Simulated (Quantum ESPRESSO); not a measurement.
### Nb (Im-3m): from the cell to the phonon bands

Symmetry: Im-3m, No. 229, cubic system. The conventional cell has a = 3.249 Å, b = 3.249 Å, c = 3.249 Å, α = 90.00°, β = 90.00°, γ = 90.00°. Nearest to Nb lie 8 Nb at 2.81 Å.

```
method                                                             : DFT LDA, scalar-relativistic, plane waves, PseudoDojo norm-conserving pseudopotentials
program                                                            : Quantum ESPRESSO 7.5
settings of one run                                                : cutoff 82 Ry, 16×16×16 k-mesh, Marzari-Vanderbilt occupations, smearing width 0.02 Ry, response threshold 1.00e-18, electron phonon on, 4×4×4 q-mesh
notes                                                              : The database entry behind the starting cell differs from later determinations by our own check (about 0.8 % long, hydrogen-cycled sample). These are harmonic frequencies at zero temperature: anharmonic shifts and linewidths and thermal expansion are left out. In a metal the frequencies hang on the k mesh and the smearing, most of all near Kohn anomalies. No coupling constant is taken from ph.x, since the sums are unsound here: the spectrum is unstable, unfinished or interpolated from too coarse a mesh.
space group after relaxation                                       : Im-3m
volume per atom                                                    : 17.1 Å³
q mesh                                                             : 4×4×4
lowest mode on the q mesh (acoustic ones at the zone centre apart) : 66.1 cm⁻¹
imaginary modes on the q mesh                                      : none
```

Nb (Im-3m) is dynamically stable on the 4×4×4 mesh; its spectrum reaches 219 cm⁻¹. The imaginary part of the path lies between the solved wavevectors, so it may come from the interpolation.

Wall times in the study that this comes from, which may hold more runs than are used here (LDA, Nb, 1 atom), on shared hosts:

| program | run | k-mesh | cutoff | q-mesh | hardware | runs | wall time |
| --- | --- | --- | --- | --- | --- | --- | --- |
| Quantum ESPRESSO's pw.x | SCF | 8×8×8 | 82 Ry | – | 4 MPI ranks of Arm Neoverse V1 | 1 | 1.8 s |
| Quantum ESPRESSO's pw.x | cell relaxation | 16×16×16 | 98 Ry | – | 4 MPI ranks of Arm Neoverse V1 | 1 | 63 s |
| Quantum ESPRESSO's pw.x | SCF | 16×16×16 | 82 Ry | – | 4 MPI ranks of Arm Neoverse V1 | 2 | 7.3 s each |
| Quantum ESPRESSO's pw.x | SCF | 32×32×32 | 82 Ry | – | 4 MPI ranks of Arm Neoverse V1 | 1 | 34 s |
| Quantum ESPRESSO's ph.x | phonons by linear response | 16×16×16 | 82 Ry | 4×4×4 | 4 MPI ranks of Arm Neoverse V1 | 1 | 41 min |
| Quantum ESPRESSO's q2r.x | real-space force constants | 16×16×16 | 82 Ry | 4×4×4 | 1 thread of Arm Neoverse V1 | 1 | 0.48 s |
| Quantum ESPRESSO's matdyn.x | phonon dispersion | 16×16×16 | 82 Ry | 4×4×4 | 1 thread of Arm Neoverse V1 | 1 | 0.47 s |
| Quantum ESPRESSO's matdyn.x | phonon density of states, Eliashberg function | 16×16×16 | 82 Ry | 4×4×4 | 1 thread of Arm Neoverse V1 | 1 | 49 s |

Each time is that of one step. Some steps read the files of earlier runs, which need not all be listed here.

[Host names and launcher messages were left out of these logs when they were recorded.]

[Logs are printed without paths, hosts, clocks, repeated set-up lines and the standing remarks that a program may print on its own settings, such as how far it seeks lower states.]

[Hosts, paths, dates, database ids (printed as entryN), source tags and the programs' standing remarks are cut or masked in the printed files.]
